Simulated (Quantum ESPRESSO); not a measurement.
**AlP: deformation potentials from strained cells**

What does a small strain do to the gap and valleys of AlP?

Calculated with Quantum ESPRESSO 7.5; DFT LDA, scalar-relativistic, plane waves, GBRV ultrasoft pseudopotentials.

Report form: the programs' logs are mostly left out.

The database entry behind the starting cell differs from later determinations by our own check (0.1 to 0.3 % short, probably kX units), so it need not match the best structure at ambient conditions.

## 1. Starting point

Symmetry: F-43m, No. 216, cubic system. Conventional cell: a = 5.451 Å, b = 5.451 Å, c = 5.451 Å, α = 90.00°, β = 90.00°, γ = 90.00°. Nearest to Al lie 4 P at 2.36 Å. P has 4 Al at 2.36 Å nearest. Farther neighbours are not listed.

As a file:

```cif
data_structure
_symmetry_space_group_name_H-M 'P 1'
_symmetry_Int_Tables_number 1
_cell_length_a 3.8544
_cell_length_b 3.8544
_cell_length_c 3.8544
_cell_angle_alpha 60.000
_cell_angle_beta 60.000
_cell_angle_gamma 60.000
_cell_volume 40.49
loop_
_atom_site_label
_atom_site_type_symbol
_atom_site_fract_x
_atom_site_fract_y
_atom_site_fract_z
_atom_site_occupancy
Al1 Al 0.00000 0.00000 0.00000 1
P2 P 0.25000 0.25000 0.25000 1
```

## 2. Ground state

The self-consistent density of the unstrained cell, on which its band runs build.

Input file scf.in:

```
&control
   calculation = 'scf'
   prefix = 'x'
   outdir = './tmp'
   pseudo_dir = './pseudo'
   tprnfor = .true.
   tstress = .true.
/
&system
   ibrav = 0
   nat = 2
   ntyp = 2
   ecutwfc = 40.0
   ecutrho = 240.0
   occupations = 'fixed'
   nbnd = 6
/
&electrons
   conv_thr = 1.0d-12
   mixing_beta = 0.7
   electron_maxstep = 100
/
ATOMIC_SPECIES
 Al     26.9815  Al.upf
 P      30.9738  P.upf
CELL_PARAMETERS angstrom
     0.000000000    2.725500000    2.725500000
     2.725500000    0.000000000    2.725500000
     2.725500000    2.725500000    0.000000000
ATOMIC_POSITIONS crystal
 Al     0.000000000   0.000000000   0.000000000
 P      0.250000000   0.250000000   0.250000000
K_POINTS automatic
 8 8 8 0 0 0
```

On the command line:

```console
OMP_NUM_THREADS=1 mpirun -n 4 pw.x -nk 4 -in scf.in > scf.out
```

Wall time 2.8 s (4 MPI ranks of Intel Xeon Platinum 8488C (Sapphire Rapids), shared host); peak memory 0.08 GiB.

Numbers from this step:

```
free energy                  : -303.3151 eV
energy per atom              : -151.6575 eV
volume per atom              : 20.25 Å³
pressure                     : -0.9020 GPa
gap on the ground-state mesh : 1.434 eV
```

At this level the gap is 1.43 eV on the k-mesh of the self-consistent run, which can miss the band edges.

## 3. Curvature at the band edges

The curvature is taken from levels at small steps around each extremum, in 13 directions and at two step lengths.

Input file bands.in:

```
&control
  verbosity = 'high'
   calculation = 'bands'
   prefix = 'x'
   outdir = './tmp'
   pseudo_dir = './pseudo'
/
&system
  nbnd = 12
   ibrav = 0
   nat = 2
   ntyp = 2
   ecutwfc = 40.0
   ecutrho = 240.0
   occupations = 'fixed'
/
&electrons
  diago_full_acc = .true.
  diago_thr_init = 1.0d-9
   conv_thr = 1.0d-12
   mixing_beta = 0.7
   electron_maxstep = 100
/
ATOMIC_SPECIES
 Al     26.9815  Al.upf
 P      30.9738  P.upf
CELL_PARAMETERS angstrom
     0.000000000    2.725500000    2.725500000
     2.725500000    0.000000000    2.725500000
     2.725500000    2.725500000    0.000000000
ATOMIC_POSITIONS crystal
 Al     0.000000000   0.000000000   0.000000000
 P      0.250000000   0.250000000   0.250000000
K_POINTS crystal
 106
   0.000000000 -0.500000000 -0.500000000 1
   0.000000000 -0.482648928 -0.482648928 1
   0.017351072 -0.500000000 -0.482648928 1
   0.017351072 -0.482648928 -0.500000000 1
   0.012269061 -0.487730939 -0.475461879 1
  -0.012269061 -0.487730939 -0.500000000 1
   0.012269061 -0.475461879 -0.487730939 1
  -0.012269061 -0.500000000 -0.487730939 1
      [... 98 more points cut here ...]
```

On the command line:

```console
OMP_NUM_THREADS=1 mpirun -n 4 pw.x -nk 4 -in bands.in > bands.out
```

Elapsed: 7 s, on 4 MPI ranks; peak memory 0.08 GiB.

This step gave:

```
gap                             : 1.434 eV
least direct gap at the extrema : 3.111 eV
```

Principal masses from central differences at 0.008 and 0.03 1/Å; none where several bands meet, where no mass tensor could be fitted or where the gap at the point is too small for a parabola; 0.04 and 0.08 1/Å away from Γ, extrapolated to zero step, since the plane-wave count jumps with k. Band extrema:

| band | point | k1 | k2 | k3 | valleys in the zone | degeneracy | E - E_VBM (eV) | direct gap there (eV) | m1 (m_e) | m2 (m_e) | m3 (m_e) | DOS mass of one valley (m_e) | conductivity mass (m_e) | non-parabolicity (1/eV) |
| --- | --- | --- | --- | --- | --- | --- | --- | --- | --- | --- | --- | --- | --- | --- |
| conduction | X | 0 | -0.5 | -0.5 | 3 | 1 | 1.434 | 3.584 | 0.242 | 0.242 | 0.793 | 0.36 | 0.315 | - |
| valence | Γ | 0 | 0 | 0 | 1 | 3 | 0 | 3.111 | - | - | - | - | - | - |

The refined gap is 1.434 eV, within a few meV of the value on the ground-state mesh. The valence top is threefold here, which spin–orbit coupling would split.

## 4. Ground state of the strained cell: uniform, +1 %

Uniform scaling of the cell gives the volume potentials and the stiffness against it.

The cell differs from the one that the last finished run ended in (a 3.854 → 3.893 Å, b 3.854 → 3.893 Å, c 3.854 → 3.893 Å).

scf.in, as its differences from that of step 2:

```diff
@@ -18,3 +18,3 @@
 &electrons
-   conv_thr = 1.0d-12
+   conv_thr = 1.0d-10
    mixing_beta = 0.7
@@ -26,5 +26,5 @@
 CELL_PARAMETERS angstrom
-     0.000000000    2.725500000    2.725500000
-     2.725500000    0.000000000    2.725500000
-     2.725500000    2.725500000    0.000000000
+     0.000000000    2.752755000    2.752755000
+     2.752755000    0.000000000    2.752755000
+     2.752755000    2.752755000    0.000000000
 ATOMIC_POSITIONS crystal
@@ -33,2 +33,2 @@
 K_POINTS automatic
- 8 8 8 0 0 0
+ 6 6 6 0 0 0
```

On the command line:

```console
OMP_NUM_THREADS=1 mpirun -n 4 pw.x -nk 4 -in scf.in > scf.out
```

Run time: 2.5 s. Hardware: 4 MPI ranks; peak memory 0.28 GiB; 9.1 s of CPU time.

The run ends at a pressure of -3.29 GPa.

## 5. Strained cell: uniform, +1 %

The levels at the band extrema in this cell.

Input file bands.in:

```
&control
  verbosity = 'high'
   calculation = 'bands'
   prefix = 'x'
   outdir = './tmp'
   pseudo_dir = './pseudo'
/
&system
  nbnd = 12
   ibrav = 0
   nat = 2
   ntyp = 2
   ecutwfc = 40.0
   ecutrho = 240.0
   occupations = 'fixed'
/
&electrons
  diago_full_acc = .true.
  diago_thr_init = 1.0d-9
   conv_thr = 1.0d-10
   mixing_beta = 0.7
   electron_maxstep = 100
/
ATOMIC_SPECIES
 Al     26.9815  Al.upf
 P      30.9738  P.upf
CELL_PARAMETERS angstrom
     0.000000000    2.752755000    2.752755000
     2.752755000    0.000000000    2.752755000
     2.752755000    2.752755000    0.000000000
ATOMIC_POSITIONS crystal
 Al     0.000000000   0.000000000   0.000000000
 P      0.250000000   0.250000000   0.250000000
K_POINTS crystal
 4
   0.000000000  0.500000000  0.500000000 1
   0.500000000  0.000000000  0.500000000 1
   0.500000000  0.500000000  0.000000000 1
   0.000000000  0.000000000  0.000000000 1
```

On the command line:

```console
OMP_NUM_THREADS=1 mpirun -n 4 pw.x -nk 4 -in bands.in > bands.out
```

The job ended after 1.9 s (4 MPI ranks; peak memory 0.28 GiB).

From the highest filled level of the list; bands 1 to 4 are filled. Levels at the listed points:

| k1 | k2 | k3 | band 2 (eV) | band 3 (eV) | band 4 (eV) | band 5 (eV) | band 6 (eV) | band 7 (eV) |
| --- | --- | --- | --- | --- | --- | --- | --- | --- |
| 0 | 0.5 | 0.5 | -5.297 | -2.089 | -2.089 | 1.485 | 2.321 | 10.63 |
| 0.5 | 0 | 0.5 | -5.297 | -2.089 | -2.089 | 1.485 | 2.321 | 10.63 |
| 0.5 | 0.5 | 0 | -5.297 | -2.089 | -2.089 | 1.485 | 2.321 | 10.63 |
| 0 | 0 | 0 | 0 | 0 | 0 | 2.858 | 4.409 | 4.409 |

## 6. Ground state of the strained cell: uniform, -1 %

The opposite sign, so that central differences cancel the even orders.

The cell differs from the one that the last finished run ended in (a 3.893 → 3.816 Å, b 3.893 → 3.816 Å, c 3.893 → 3.816 Å).

scf.in, as its differences from that of step 4:

```diff
@@ -26,5 +26,5 @@
 CELL_PARAMETERS angstrom
-     0.000000000    2.752755000    2.752755000
-     2.752755000    0.000000000    2.752755000
-     2.752755000    2.752755000    0.000000000
+     0.000000000    2.698245000    2.698245000
+     2.698245000    0.000000000    2.698245000
+     2.698245000    2.698245000    0.000000000
 ATOMIC_POSITIONS crystal
```

On the command line:

```console
OMP_NUM_THREADS=1 mpirun -n 4 pw.x -nk 4 -in scf.in > scf.out
```

The job ended after 2.4 s (4 MPI ranks; peak memory 0.28 GiB; 8.2 s of CPU time).

The run ends at a pressure of 1.91 GPa.

## 7. Strained cell: uniform, -1 %

bands.in, as its differences from that of step 5:

```diff
@@ -27,5 +27,5 @@
 CELL_PARAMETERS angstrom
-     0.000000000    2.752755000    2.752755000
-     2.752755000    0.000000000    2.752755000
-     2.752755000    2.752755000    0.000000000
+     0.000000000    2.698245000    2.698245000
+     2.698245000    0.000000000    2.698245000
+     2.698245000    2.698245000    0.000000000
 ATOMIC_POSITIONS crystal
```

On the command line:

```console
OMP_NUM_THREADS=1 mpirun -n 4 pw.x -nk 4 -in bands.in > bands.out
```

It took 1.7 s on 4 MPI ranks; peak memory 0.28 GiB; 5.9 s of CPU time.

From the highest filled level of the list; bands 1 to 4 are filled. Levels at the listed points:

| k1 | k2 | k3 | band 2 (eV) | band 3 (eV) | band 4 (eV) | band 5 (eV) | band 6 (eV) | band 7 (eV) |
| --- | --- | --- | --- | --- | --- | --- | --- | --- |
| 0 | 0.5 | 0.5 | -5.503 | -2.216 | -2.216 | 1.371 | 2.304 | 11.14 |
| 0.5 | 0 | 0.5 | -5.503 | -2.216 | -2.216 | 1.371 | 2.304 | 11.14 |
| 0.5 | 0.5 | 0 | -5.503 | -2.216 | -2.216 | 1.371 | 2.304 | 11.14 |
| 0 | 0 | 0 | 0 | 0 | 0 | 3.367 | 4.489 | 4.489 |

## 8. Ground state of the strained cell: along z, +1 %

A stretch along z lowers the symmetry: it can split degenerate edges and shift valleys on the z axis against those on x and y.

The cell differs from the one that the last finished run ended in (a 3.816 → 3.874 Å, b 3.816 → 3.874 Å, c 3.816 → 3.854 Å, γ 60.0 → 59.7°).

scf.in, as its differences from that of step 6:

```diff
@@ -26,5 +26,5 @@
 CELL_PARAMETERS angstrom
-     0.000000000    2.698245000    2.698245000
-     2.698245000    0.000000000    2.698245000
-     2.698245000    2.698245000    0.000000000
+     0.000000000    2.725500000    2.752755000
+     2.725500000    0.000000000    2.752755000
+     2.725500000    2.725500000    0.000000000
 ATOMIC_POSITIONS crystal
```

On the command line:

```console
OMP_NUM_THREADS=1 mpirun -n 4 pw.x -nk 4 -in scf.in > scf.out
```

It took 2.9 s on 4 MPI ranks; peak memory 0.28 GiB; 11 s of CPU time.

The run ends at a pressure of -1.71 GPa.

## 9. Strained cell: along z, +1 %

bands.in, as its differences from that of step 7:

```diff
@@ -27,5 +27,5 @@
 CELL_PARAMETERS angstrom
-     0.000000000    2.698245000    2.698245000
-     2.698245000    0.000000000    2.698245000
-     2.698245000    2.698245000    0.000000000
+     0.000000000    2.725500000    2.752755000
+     2.725500000    0.000000000    2.752755000
+     2.725500000    2.725500000    0.000000000
 ATOMIC_POSITIONS crystal
```

On the command line:

```console
OMP_NUM_THREADS=1 mpirun -n 4 pw.x -nk 4 -in bands.in > bands.out
```

The job ended after 1.8 s (4 MPI ranks; peak memory 0.28 GiB; 6.3 s of CPU time).

From the highest filled level of the list; bands 1 to 4 are filled. Levels at the listed points:

| k1 | k2 | k3 | band 2 (eV) | band 3 (eV) | band 4 (eV) | band 5 (eV) | band 6 (eV) | band 7 (eV) |
| --- | --- | --- | --- | --- | --- | --- | --- | --- |
| 0 | 0.5 | 0.5 | -5.357 | -2.17 | -2.169 | 1.415 | 2.271 | 10.68 |
| 0.5 | 0 | 0.5 | -5.357 | -2.17 | -2.169 | 1.415 | 2.271 | 10.68 |
| 0.5 | 0.5 | 0 | -5.425 | -2.1 | -2.1 | 1.468 | 2.361 | 10.79 |
| 0 | 0 | 0 | -0.0482 | 0 | 0 | 3.008 | 4.416 | 4.416 |

## 10. Ground state of the strained cell: along z, -1 %

The same strain reversed: the difference of the two runs gives the linear term.

The cell differs from the one that the last finished run ended in (a 3.874 → 3.835 Å, b 3.874 → 3.835 Å, α 60.2 → 59.8°, β 60.2 → 59.8°, γ 59.7 → 60.3°).

scf.in, as its differences from that of step 8:

```diff
@@ -26,4 +26,4 @@
 CELL_PARAMETERS angstrom
-     0.000000000    2.725500000    2.752755000
-     2.725500000    0.000000000    2.752755000
+     0.000000000    2.725500000    2.698245000
+     2.725500000    0.000000000    2.698245000
      2.725500000    2.725500000    0.000000000
```

On the command line:

```console
OMP_NUM_THREADS=1 mpirun -n 4 pw.x -nk 4 -in scf.in > scf.out
```

Wall time 2.6 s (4 MPI ranks); peak memory 0.28 GiB; 9.5 s of CPU time.

The run ends at a pressure of 0.02 GPa.

## 11. Strained cell: along z, -1 %

bands.in, as its differences from that of step 9:

```diff
@@ -27,4 +27,4 @@
 CELL_PARAMETERS angstrom
-     0.000000000    2.725500000    2.752755000
-     2.725500000    0.000000000    2.752755000
+     0.000000000    2.725500000    2.698245000
+     2.725500000    0.000000000    2.698245000
      2.725500000    2.725500000    0.000000000
```

On the command line:

```console
OMP_NUM_THREADS=1 mpirun -n 4 pw.x -nk 4 -in bands.in > bands.out
```

The job ended after 1.8 s (4 MPI ranks; peak memory 0.28 GiB).

From the highest filled level of the list; bands 1 to 4 are filled. Levels at the listed points:

| k1 | k2 | k3 | band 2 (eV) | band 3 (eV) | band 4 (eV) | band 5 (eV) | band 6 (eV) | band 7 (eV) |
| --- | --- | --- | --- | --- | --- | --- | --- | --- |
| 0 | 0.5 | 0.5 | -5.487 | -2.181 | -2.18 | 1.397 | 2.31 | 10.85 |
| 0.5 | 0 | 0.5 | -5.487 | -2.181 | -2.18 | 1.397 | 2.31 | 10.85 |
| 0.5 | 0.5 | 0 | -5.417 | -2.252 | -2.252 | 1.344 | 2.218 | 10.92 |
| 0 | 0 | 0 | -0.0474 | -0.0474 | 0 | 3.162 | 4.423 | 4.435 |

## 12. Ground state of the strained cell: shear along [111], +1 %

A shear along [111] gives the trigonal potential and C44. The ions follow it, since the sublattices can shift against each other.

The cell differs from the one that the last finished run ended in (a 3.835 → 3.893 Å, b 3.835 → 3.893 Å, c 3.854 → 3.893 Å, α 59.8 → 58.7°, β 59.8 → 58.7°, γ 60.3 → 58.7°).

Input file relax.in:

```
&control
   calculation = 'relax'
   prefix = 'x'
   outdir = './tmp'
   pseudo_dir = './pseudo'
   tprnfor = .true.
   tstress = .true.
   forc_conv_thr = 1.5d-04
   etot_conv_thr = 1.0d-06
   nstep = 40
/
&system
   ibrav = 0
   nat = 2
   ntyp = 2
   ecutwfc = 40.0
   ecutrho = 240.0
   occupations = 'fixed'
   nbnd = 6
/
&electrons
   conv_thr = 1.0d-10
   mixing_beta = 0.7
   electron_maxstep = 100
/
&ions
/
ATOMIC_SPECIES
 Al     26.9815  Al.upf
 P      30.9738  P.upf
CELL_PARAMETERS angstrom
     0.054510000    2.752755000    2.752755000
     2.752755000    0.054510000    2.752755000
     2.752755000    2.752755000    0.054510000
ATOMIC_POSITIONS crystal
 Al     0.000000000   0.000000000   0.000000000
 P      0.250000000   0.250000000   0.250000000
K_POINTS automatic
 6 6 6 0 0 0
```

On the command line:

```console
OMP_NUM_THREADS=1 mpirun -n 4 pw.x -nk 4 -in relax.in > relax.out
```

Elapsed: 6 s, on 4 MPI ranks; peak memory 0.28 GiB.

The relaxation ends 1.8 meV an atom lower, with a largest force of 1.8e-5 eV/Å.

## 13. Strained cell: shear along [111], +1 %

bands.in, as its differences from that of step 11:

```diff
@@ -27,8 +27,8 @@
 CELL_PARAMETERS angstrom
-     0.000000000    2.725500000    2.698245000
-     2.725500000    0.000000000    2.698245000
-     2.725500000    2.725500000    0.000000000
+     0.054510000    2.752755000    2.752755000
+     2.752755000    0.054510000    2.752755000
+     2.752755000    2.752755000    0.054510000
 ATOMIC_POSITIONS crystal
- Al     0.000000000   0.000000000   0.000000000
- P      0.250000000   0.250000000   0.250000000
+ Al     0.001407122   0.001407122   0.001407122
+ P      0.248592878   0.248592878   0.248592878
 K_POINTS crystal
```

On the command line:

```console
OMP_NUM_THREADS=1 mpirun -n 4 pw.x -nk 4 -in bands.in > bands.out
```

Elapsed: 1.7 s, on 4 MPI ranks; peak memory 0.28 GiB; 6.1 s of CPU time.

From the highest filled level of the list; bands 1 to 4 are filled. Levels at the listed points:

| k1 | k2 | k3 | band 2 (eV) | band 3 (eV) | band 4 (eV) | band 5 (eV) | band 6 (eV) | band 7 (eV) |
| --- | --- | --- | --- | --- | --- | --- | --- | --- |
| 0 | 0.5 | 0.5 | -5.484 | -2.356 | -2.116 | 1.318 | 2.251 | 10.72 |
| 0.5 | 0 | 0.5 | -5.484 | -2.356 | -2.116 | 1.318 | 2.251 | 10.72 |
| 0.5 | 0.5 | 0 | -5.484 | -2.356 | -2.116 | 1.318 | 2.251 | 10.72 |
| 0 | 0 | 0 | -0.2561 | 0 | 0 | 2.941 | 4.204 | 4.49 |

[end of part 1 of 2]

[Launcher and loader lines and one remark on files are left out of these logs.]

[Logs are printed without paths, hosts, clocks, repeated set-up lines and the standing remarks that a program may print on its own settings, such as how far it seeks lower states.]

[Hosts, paths, dates, database ids (printed as entryN), source tags and the programs' standing remarks are cut or masked in the printed files.]
